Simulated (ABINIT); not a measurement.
**Dielectric function and optical constants of RbScS2**

Aim: the dielectric function of RbScS2, and the optical constants that follow from it.

Method: DFT, PBE, plane waves with norm-conserving potentials (PseudoDojo), scalar-relativistic, independent-particle linear optical response without local fields, in ABINIT 10.8.3.

### 1. Set-up

Symmetry: R-3m, No. 166, trigonal system. Conventional cell: a = 3.830 Å, b = 3.830 Å, c = 22.656 Å, α = 90.00°, β = 90.00°, γ = 120.00°. Nearest to Rb lie 6 S at 3.25 Å. Sc has 6 S at 2.61 Å nearest. Nearest to S lie 3 Sc at 2.61 Å and 3 Rb at 3.25 Å. Farther neighbours and most contacts between anions are not listed.

Structure file:

```cif
data_structure
_symmetry_space_group_name_H-M 'P 1'
_symmetry_Int_Tables_number 1
_cell_length_a 7.8691
_cell_length_b 7.8691
_cell_length_c 7.8691
_cell_angle_alpha 28.169
_cell_angle_beta 28.169
_cell_angle_gamma 28.169
_cell_volume 95.93
loop_
_atom_site_label
_atom_site_type_symbol
_atom_site_fract_x
_atom_site_fract_y
_atom_site_fract_z
_atom_site_occupancy
Rb1 Rb 0.00000 0.00000 0.00000 1
Sc2 Sc 0.50000 0.50000 0.50000 1
S3 S 0.77189 0.77189 0.77189 1
S4 S 0.22811 0.22811 0.22811 1
```

### 2. Ground state, bands and velocity matrix elements

The self-consistent density comes first; it also tells whether there is a gap, which decides the occupations and the need for a Drude term.

This step: DFT, PBE, plane waves with norm-conserving potentials (PseudoDojo), scalar-relativistic, ground state, bands at fixed density and velocity matrix elements (ABINIT 10.8.3).

Contents of run.abi:

```
# ground state, bands on a dense mesh, and the derivatives d/dk of the wave functions
ndtset 3

ngkpt1 7 7 7
shiftk1 0.0 0.0 0.0
tolvrs1 1.0d-12
nband1 20
prtden1 1

iscf2 -2
getden2 1
ngkpt2 10 10 10
shiftk2 0.0 0.0 0.0
kptopt2 1
nband2 56
nbdbuf2 4
tolwfr2 1.0d-14

optdriver3 8
wfk_task3 "wfk_ddk"
prtevk3 1
getwfk3 2
getden3 1
iscf3 -2
ngkpt3 10 10 10
shiftk3 0.0 0.0 0.0
kptopt3 1
nband3 56

nshiftk 1
occopt 3
tsmear 0.001837
ecut 45.0
nstep 80
iomode 3
chksymbreak 0
chkprim 0
chksymtnons 0
acell 3*1.0 Angstrom
rprim
  1.914950000013 1.105596897992 7.552000000000
  -1.914950000013 1.105596897992 7.552000000000
  0.000000000000 -2.211193795985 7.552000000000
natom 4
ntypat 3
znucl 37 21 16
typat 1 2 3 3
xred
  0.000000000000 0.000000000000 0.000000000000
  0.500000000000 0.500000000000 0.500000000000
  0.771890000000 0.771890000000 0.771890000000
  0.228110000000 0.228110000000 0.228110000000
pseudos "Rb.upf, Sc.upf, S.upf"
```

The run is started by

```bash
mpirun -n 4 abinit run.abi
```

Numbers of over 12 decimals in the logs are rounded to 6 here.

The log of the run:

```text
DATASET    1 : space group R-3 m (#166); Bravais hR (rhombohedral)
 DATASET    2 : space group R-3 m (#166); Bravais hR (rhombohedral)
 DATASET    3 : space group R-3 m (#166); Bravais hR (rhombohedral)
            ngfft          90      90      90
                         0.03499    0.03499    0.03499    0.01749    0.01749    0.03499
                         0.03499    0.01749    0.01749    0.01749    0.00583    0.01749
                         0.01749    0.01749    0.01749    0.01749    0.01749    0.03499
                         0.03499    0.03499    0.03499    0.01749    0.03499    0.03499
                         0.03499    0.01749    0.03499    0.01749    0.00583    0.01749
                         0.01749    0.01749    0.01749    0.03499    0.03499    0.01749
                         0.00600    0.01200    0.01200    0.01200    0.01200    0.01200
                         0.01200    0.01200    0.00600    0.00600    0.01200    0.01200
                         0.01200    0.01200    0.01200    0.00600    0.00600    0.01200
                         0.01200    0.01200    0.00600    0.00600    0.01200    0.00600
                         0.00300    0.00200    0.00600    0.00600    0.00600    0.00600
                         0.00600    0.00600    0.00600    0.00600    0.00600    0.01200
                         0.01200    0.01200    0.01200    0.01200    0.01200    0.01200
                         0.00600    0.01200    0.01200    0.01200    0.01200    0.01200
                         0.01200    0.01200    0.00600    0.00600    0.01200    0.01200
                         0.01200    0.01200    0.01200    0.00600    0.00600    0.01200
[...]
== DATASET  1 ==================================================================
 Real(R)+Recip(G) space primitive vectors, cartesian coordinates (Bohr,Bohr^-1):
 R(1)=  3.6187310  2.0892753 14.2712117  G(1)=  0.1381700  0.0797725  0.0233570
 R(2)= -3.6187310  2.0892753 14.2712117  G(2)= -0.1381700  0.0797725  0.0233570
 R(3)=  0.0000000 -4.1785507 14.2712117  G(3)=  0.0000000 -0.1595450  0.0233570
 Unit cell volume ucvol=  6.4738716E+02 bohr^3
 Angles (23,13,12)=  2.81689089E+01  2.81689089E+01  2.81689089E+01 degrees
 getcut: wavevector=  0.0000  0.0000  0.0000  ngfft=  90  90  90
     iter   Etot(hartree)      deltaE(h)  residm     vres2
 ETOT  1  -97.608658843819    -9.761E+01 8.177E-02 4.098E+03
 ETOT  2  -97.497847683511     1.108E-01 6.609E-02 1.760E+04
 ETOT  3  -97.794796069932    -2.969E-01 1.256E-02 3.044E+02
 ETOT  4  -97.796804520377    -2.008E-03 1.496E-02 1.255E+02
 ETOT  5  -97.797496775423    -6.923E-04 3.761E-03 3.056E+00
 ETOT  6  -97.797530387936    -3.361E-05 4.364E-03 2.066E+00
 ETOT  7  -97.797548687247    -1.830E-05 2.983E-03 2.804E-02
 ETOT  8  -97.797549580486    -8.932E-07 3.200E-03 1.228E-02
 ETOT  9  -97.797549784182    -2.037E-07 2.186E-03 3.698E-03
 ETOT 10  -97.797549824620    -4.044E-08 1.957E-03 1.085E-04
 ETOT 11  -97.797549827715    -3.096E-09 1.796E-03 7.359E-05
 ETOT 12  -97.797549828815    -1.099E-09 1.306E-03 6.253E-06
 ETOT 13  -97.797549828914    -9.983E-11 1.190E-03 1.035E-07
 ETOT 14  -97.797549828931    -1.664E-11 7.184E-04 3.302E-08
 ETOT 15  -97.797549828935    -3.723E-12 6.824E-04 8.380E-09
 ETOT 16  -97.797549828932     2.501E-12 6.141E-04 3.140E-09
 ETOT 17  -97.797549828939    -6.253E-12 5.981E-04 4.630E-10
 ETOT 18  -97.797549828934     4.903E-12 6.354E-04 4.167E-11
 ETOT 19  -97.797549828924     9.223E-12 5.688E-04 1.621E-11
 ETOT 20  -97.797549828928    -3.453E-12 5.715E-04 4.970E-13
 At SCF step   20       vres2   =  4.97E-13 < tolvrs=  1.00E-12 =>converged.
 Cartesian components of stress tensor (hartree/bohr^3)
  sigma(1 1)= -5.02441405E-05  sigma(3 2)=  0.00000000E+00
  sigma(2 2)= -5.02441405E-05  sigma(3 1)=  0.00000000E+00
  sigma(3 3)= -4.17580285E-05  sigma(2 1)=  0.00000000E+00
 Mean square residual over all n,k,spin=   34.860E-07; max=  57.146E-05
 Fermi (or HOMO) energy (hartree) =   0.16935   Average Vxc (hartree)=  -0.34362
 Eigenvalues (hartree) for nkpt=  44  k points:
 kpt#   1, nband= 20, wtk=  0.00292, kpt=  0.0000  0.0000  0.0000 (reduced coord)
  -1.66387   -0.87840   -0.87590   -0.87590   -0.83014   -0.30162   -0.29034   -0.23435
  -0.23435   -0.21831    0.01377    0.07300    0.07300    0.12438    0.13704    0.13704
   0.22854    0.22854    0.23190    0.26932
   2.00000    2.00000    2.00000    2.00000    2.00000    2.00000    2.00000    2.00000
   2.00000    2.00000    2.00000    2.00000    2.00000    2.00000    2.00000    2.00000
   0.00000    0.00000    0.00000    0.00000
kinetic             :  3.26242781412541E+01
hartree             :  2.11895957081325E+01
xc                  : -2.16082879548695E+01
Ewald energy        : -6.59434416399091E+01
psp_core            :  3.26094823930372E+00
local_psp           : -7.17096707146440E+01
non_local_psp       :  4.38902839187127E+00
internal            : -9.77975498288611E+01
'-kT*entropy'       : -6.68599295519281E-11
total_energy        : -9.77975498289279E+01
total_energy_eV     : -2.66120690230553E+03
 Cartesian components of stress tensor (hartree/bohr^3)
  sigma(1 1)= -5.02441405E-05  sigma(3 2)=  0.00000000E+00
  sigma(2 2)= -5.02441405E-05  sigma(3 1)=  0.00000000E+00
  sigma(3 3)= -4.17580285E-05  sigma(2 1)=  0.00000000E+00
-Cartesian components of stress tensor (GPa)         [Pressure=  1.3950E+00 GPa]
== DATASET  2 ==================================================================
 Real(R)+Recip(G) space primitive vectors, cartesian coordinates (Bohr,Bohr^-1):
 R(1)=  3.6187310  2.0892753 14.2712117  G(1)=  0.1381700  0.0797725  0.0233570
 R(2)= -3.6187310  2.0892753 14.2712117  G(2)= -0.1381700  0.0797725  0.0233570
 R(3)=  0.0000000 -4.1785507 14.2712117  G(3)=  0.0000000 -0.1595450  0.0233570
 Unit cell volume ucvol=  6.4738716E+02 bohr^3
 Angles (23,13,12)=  2.81689089E+01  2.81689089E+01  2.81689089E+01 degrees
 getcut: wavevector=  0.0000  0.0000  0.0000  ngfft=  90  90  90
 Mean square residual over all n,k,spin=   58.323E-16; max=  99.995E-16
 Eigenvalues (hartree) for nkpt= 116  k points:
 kpt#   1, nband= 56, wtk=  0.00100, kpt=  0.0000  0.0000  0.0000 (reduced coord)
  -1.66387   -0.87840   -0.87590   -0.87590   -0.83014   -0.30162   -0.29034   -0.23435
  -0.23435   -0.21831    0.01377    0.07300    0.07300    0.12438    0.13704    0.13704
   0.22854    0.22854    0.23190    0.26932    0.29832    0.29832    0.34514    0.36084
   0.40264    0.40264    0.47047    0.47047    0.47722    0.47722    0.49804    0.55840
   0.60023    0.60128    0.60128    0.60637    0.60637    0.62094    0.71115    0.72067
   0.72874    0.72874    0.78014    0.80835    0.80835    0.90615    0.93730    0.93730
   0.95674    0.95674    0.98057    1.04126    1.07371    1.07371    1.15573    1.15585
== DATASET  3 ==================================================================
            ngfft          90      90      90
[...]
0.01200    0.01200    0.01200    0.01200    0.01200    0.01200
                         0.00600    0.01200    0.01200    0.01200    0.01200    0.01200
                         0.01200    0.01200    0.00600    0.00600    0.01200    0.01200
                         0.01200    0.01200    0.01200    0.00600    0.00600    0.01200
                         0.01200    0.01200    0.00600    0.00600    0.01200    0.00600
                         0.00300    0.00200    0.00600    0.00600    0.00600    0.00600
                         0.00600    0.00600    0.00600    0.00600    0.00600    0.01200
                         0.01200    0.01200    0.01200    0.01200    0.01200    0.01200
[shortened to cell, iterations, levels, energies and stress; the echo of variables, forces, comments, warnings and credits are left out]
```

The job ended after 29 min (4 MPI ranks of Arm Neoverse V2, shared host; peak memory 0.45 GiB).

This step gave:

- total energy: -97.80 Ha
- gap on the k-mesh: 1.738 eV
- direct gap on the mesh: 2.490 eV

There is a gap, 1.74 eV on this mesh (points off the mesh can give less), so no carriers' term is needed.

### 3. Optical response

With the density converged, the vertical transitions are summed over the zone.

This step: DFT, PBE, plane waves with norm-conserving potentials (PseudoDojo), scalar-relativistic, independent-particle linear optical response without local fields (ABINIT 10.8.3).

Contents of optic.abi:

```
&FILES
 ddkfile_1 = 'runo_DS3_1_EVK.nc',
 ddkfile_2 = 'runo_DS3_2_EVK.nc',
 ddkfile_3 = 'runo_DS3_3_EVK.nc',
 wfkfile = 'runo_DS2_WFK.nc'
/
&PARAMETERS
 broadening = 0.001837,
 domega = 0.0020212,
 maxomega = 0.80849,
 scissor = 0.0,
 tolerance = 0.002,
 nband_sum = 52
/
&COMPUTATIONS
 num_lin_comp = 2,
 lin_comp = 11, 33,
 num_nonlin_comp = 0,
 num_linel_comp = 0,
 num_nonlin2_comp = 0
/
```

The run is started by

```bash
optic optic.abi
```

The log of the run:

```text

 OPTIC has originally been developed by
 S. Sharma, J. K. Dewhurst and C. Ambrosch-Draxl, Phys. Rev. B 67, 165332 (2003), and
 S. Sharma and C. Ambrosch-Draxl, Physica Scripta T 109 (2004).

 rprimd(bohr)      =   3.61873   2.08928  14.27121
                      -3.61873   2.08928  14.27121
                       0.00000  -4.17855  14.27121
 natom             =       4
 nkpt,mband        =     116      56
 ecut              =  45.00000 Ha
 newocc: new Fermi energy is       0.169029 , with nelect=     32.000000, Number of bisection calls: 22
 Fermi level: 4.5995  (eV)

 fermie            =   0.16903 Ha   4.59952 eV
 Scissor shift     =   0.00000 Ha
 Tolerance on closeness to singularities     =   0.00200 Ha
 Smearing factor      =   0.00184 Ha
 Will use the antiresonant approximation (meaning that the antiresonant terms are neglected)
 Will not perform the bands decomposition
 linear coeffs to be calculated :
 11 33
 non-linear coeffs to be calculated :

 electronic part of electro-optic coeffs to be calculated :

 non-linear coeffs (V2) to be calculated :

 linear optic matrix elements will be printed :0
 optic : Call pmat2cart
 No scissor shift to be applied. Returning to main optic routine.
 optic : Call linopt
  linopt            1           1
 calculated the component:           1           1   of dielectric function
  with broadening:         (0.000000,1.83700000000000009E-003)
 and scissors shift:   0.000000
 energy window:   73.944131      eV   2.717397      Ha
  linopt            3           3
 calculated the component:           3           3   of dielectric function
  with broadening:         (0.000000,1.83700000000000009E-003)
 and scissors shift:   0.000000
 energy window:   73.944131      eV   2.717397      Ha
 optic : Call nlinopt
 optic : Call linelop
 optic : Call nonlinopt

================================================================================

 Calculation completed.
-
program: optic
version: 10.8.3
start_datetime:
end_datetime:
overall_cpu_time:           1.1
overall_wall_time:           1.2
mpi_procs: 1
omp_threads: 1
...
```

Run time: 1.6 s. Hardware: 1 thread; peak memory 0.08 GiB.

Read-outs, printed or worked out from the files:

* electronic dielectric constant ε∞, mean over x, y and z (by symmetry where fewer were run): 6.368

The Im ε has structure finer than the step of the table below, so its rows give means over 0.5 eV, whole bins alone (the curve runs from 0.0550 to 21.9 eV). Peaks (eV: height): E ∥ x 2.86: 9.92, 4.73: 8.50, 5.22: 7.27, 7.64: 4.64; E ∥ z 3.08: 5.79, 3.57: 4.94, 4.78: 9.29, 5.50: 6.85, 6.38: 5.26, 6.82: 5.42, 7.37: 7.12.

Sum at mesh points, not converged in k; values under the direct gap are tails of Lorentzian lines. The Im ε by photon energy; means over each step:

```csv
photon energy (eV),E ∥ x,E ∥ z
0.5,0.0166,0.0101
1.0,0.0387,0.0228
1.5,0.0791,0.0434
2.0,0.206,0.0950
2.5,3.12,0.947
3.0,8.83,4.07
3.5,5.22,3.64
4.0,4.13,3.47
4.5,7.48,5.85
5.0,7.03,7.16
5.5,6.47,5.70
6.0,5.79,4.38
6.5,2.95,4.49
7.0,2.69,4.87
7.5,4.35,6.64
8.0,3.16,5.86
8.5,2.96,3.85
9.0,3.11,3.13
9.5,3.02,2.85
10.0,2.61,2.67
10.5,2.25,2.39
11.0,2.33,2.39
11.5,2.11,2.15
12.0,2.02,1.90
12.5,1.99,1.74
13.0,1.75,1.37
13.5,1.30,1.23
14.0,1.46,0.935
14.5,1.68,1.11
15.0,1.79,0.987
15.5,1.44,0.819
16.0,1.40,0.735
16.5,1.37,0.938
17.0,1.19,1.14
17.5,1.25,1.38
18.0,1.26,1.35
18.5,1.05,1.87
19.0,0.846,1.39
19.5,0.496,0.742
20.0,0.522,0.671
20.5,0.536,0.657
21.0,0.460,0.648
21.5,0.627,0.478
```

The reflectivity at normal incidence has structure finer than the step of the table below, so its rows give means over 0.5 eV, whole bins alone (the curve runs from 0.0550 to 21.9 eV). Peaks (eV: height): E ∥ x 2.80: 36.9, 4.84: 34.7, 6.27: 38.0, 7.86: 30.8, 9.90: 26.0, 17.60: 22.2, 19.14: 32.6; E ∥ z 4.84: 35.0, 5.77: 30.9, 8.03: 41.5, 8.47: 41.1, 9.07: 29.6, 12.48: 29.3, 19.41: 34.3.

Sum at mesh points, not converged in k. The reflectivity at normal incidence by photon energy; means over each step:

```
photon energy (eV)  E ∥ x (%)  E ∥ z (%)
               0.5       19.7       17.2
               1.0       20.4       17.6
               1.5       21.8       18.5
               2.0       24.6       20.2
               2.5       32.0       24.3
               3.0       34.4       25.7
               3.5       24.4       23.4
               4.0       23.5       22.8
               4.5       31.1       28.7
               5.0       31.0       30.5
               5.5       31.0       26.4
               6.0       33.5       22.5
               6.5       26.9       22.2
               7.0       14.5       23.4
               7.5       24.0       31.2
               8.0       24.2       36.2
               8.5       18.0       34.3
               9.0       19.8       27.4
               9.5       20.6       24.7
              10.0       22.8       24.4
              10.5       17.7       24.0
              11.0       18.1       21.5
              11.5       18.6       24.7
              12.0       16.6       22.8
              12.5       18.4       25.4
              13.0       19.4       23.2
              13.5       14.6       20.6
              14.0       11.4       16.2
              14.5       12.3       12.5
              15.0       17.1       13.5
              15.5       18.1       10.5
              16.0       14.1       6.38
              16.5       18.0       4.86
              17.0       14.2       6.92
              17.5       17.1       10.6
              18.0       17.1       8.59
              18.5       20.9       17.3
              19.0       27.3       26.1
              19.5       23.9       28.4
              20.0       13.0       19.0
              20.5       12.3       14.1
              21.0       9.54       19.1
              21.5       7.73       15.6
```

The loss function −Im 1/ε at q → 0 has structure finer than the step of the table below, so its rows give means over 0.5 eV, whole bins alone (the curve runs from 0.0550 to 21.9 eV). Peaks (eV: height): E ∥ x 13.58: 0.800, 16.72: 0.965, 17.71: 1.02, 19.63: 2.27, 20.95: 1.85, 21.89: 1.59; E ∥ z 14.08: 1.18, 15.51: 1.15, 17.60: 0.808, 20.29: 1.79, 21.34: 2.25.

Sum at mesh points, not converged in k; values under the direct gap are tails of Lorentzian lines. Loss function −Im 1/ε at q → 0 against energy loss; means over each step:

```
energy loss (eV)    E ∥ x    E ∥ z
             0.5   3.6e-4   3.0e-4
             1.0   7.8e-4   6.3e-4
             1.5  0.00136  0.00108
             2.0  0.00254  0.00193
             2.5   0.0164   0.0113
             3.0   0.0708   0.0579
             3.5    0.126   0.0637
             4.0   0.0749   0.0636
             4.5   0.0858   0.0629
             5.0    0.128    0.120
             5.5    0.147    0.136
             6.0    0.171    0.180
             6.5    0.339    0.166
             7.0    0.265    0.148
             7.5    0.208    0.137
             8.0    0.326    0.167
             8.5    0.305    0.247
             9.0    0.303    0.315
             9.5    0.321    0.350
            10.0    0.389    0.373
            10.5    0.434    0.416
            11.0    0.418    0.420
            11.5    0.473    0.456
            12.0    0.484    0.518
            12.5    0.501    0.553
            13.0    0.574    0.705
            13.5    0.744    0.803
            14.0    0.608     1.04
            14.5    0.531    0.853
            15.0    0.553    0.987
            15.5    0.700     1.08
            16.0    0.696    0.925
            16.5    0.733    0.568
            17.0    0.825    0.605
            17.5    0.802    0.629
            18.0    0.785    0.573
            18.5    0.938    0.517
            19.0     1.07    0.663
            19.5     1.95     1.20
            20.0     1.75     1.49
            20.5     1.67     1.48
            21.0     1.59     1.57
            21.5     1.17     1.98
```

Optical constants at common wavelengths, from n + ik = √ε:

```
wavelength (nm)   n x    k x  R (%) x   1/α x   n z    k z  R (%) z   1/α z
           1550  2.62  0.005     20.1   23 µm  2.43  0.003     17.4   35 µm
            633  2.93  0.029     24.2  1.7 µm  2.62  0.016     20.0  3.2 µm
            532  3.28  0.086     28.5  490 nm  2.79  0.037     22.3  1.2 µm
            450  3.64  1.127     36.1   32 nm  3.04  0.438     26.3   82 nm
            365  2.34  1.244     26.3   23 nm  2.72  0.574     23.3   51 nm
            248  2.00  1.565     30.1   13 nm  2.17  1.503     29.5   13 nm
            193  1.03  1.426     33.0   11 nm  1.93  1.340     25.7   11 nm
```

Below the direct gap, k and the depth come from the tails of the Lorentzian lines, not from transitions.

Rows near the edge hang on the gap, which this functional as a rule makes too small, and phonon-assisted absorption is left out.

### 4. Results

| Property | Result |
| --- | --- |
| electronic dielectric constant ε∞, mean over x, y and z (by symmetry where fewer were run) (independent particles) | 6.37 |

In words: At this level (PBE, independent particles) RbScS2 has a mean ε∞ = 6.37 and n = 2.62 at 1550 nm (E ∥ x). On the mesh the gap is 1.74 eV and the least direct gap 2.49 eV, so on this mesh the band edges lie at different points. The static values by axis are 6.66 (x), 5.78 (z). Excitons and phonon-assisted transitions are missing, and so are local fields; PBE gaps are as a rule too small, which pulls the onset down and ε∞ up. The curves end at 22 eV, about where the summed bands run out. The sum runs over mesh points 0.19 Å⁻¹ apart with no interpolation, so peaks are partly noise of the mesh and static values carry its error. Besides steps told in other documents, this task had 1 run with a known fault of program or setting; those not told in a step above aren't shown.

[Logs are printed without paths, hosts, clocks, repeated set-up lines and the standing remarks that a program may print on its own settings, such as how far it seeks lower states.]

[Hosts, paths, dates, database ids (printed as entryN), source tags and the programs' standing remarks are cut or masked in the printed files.]
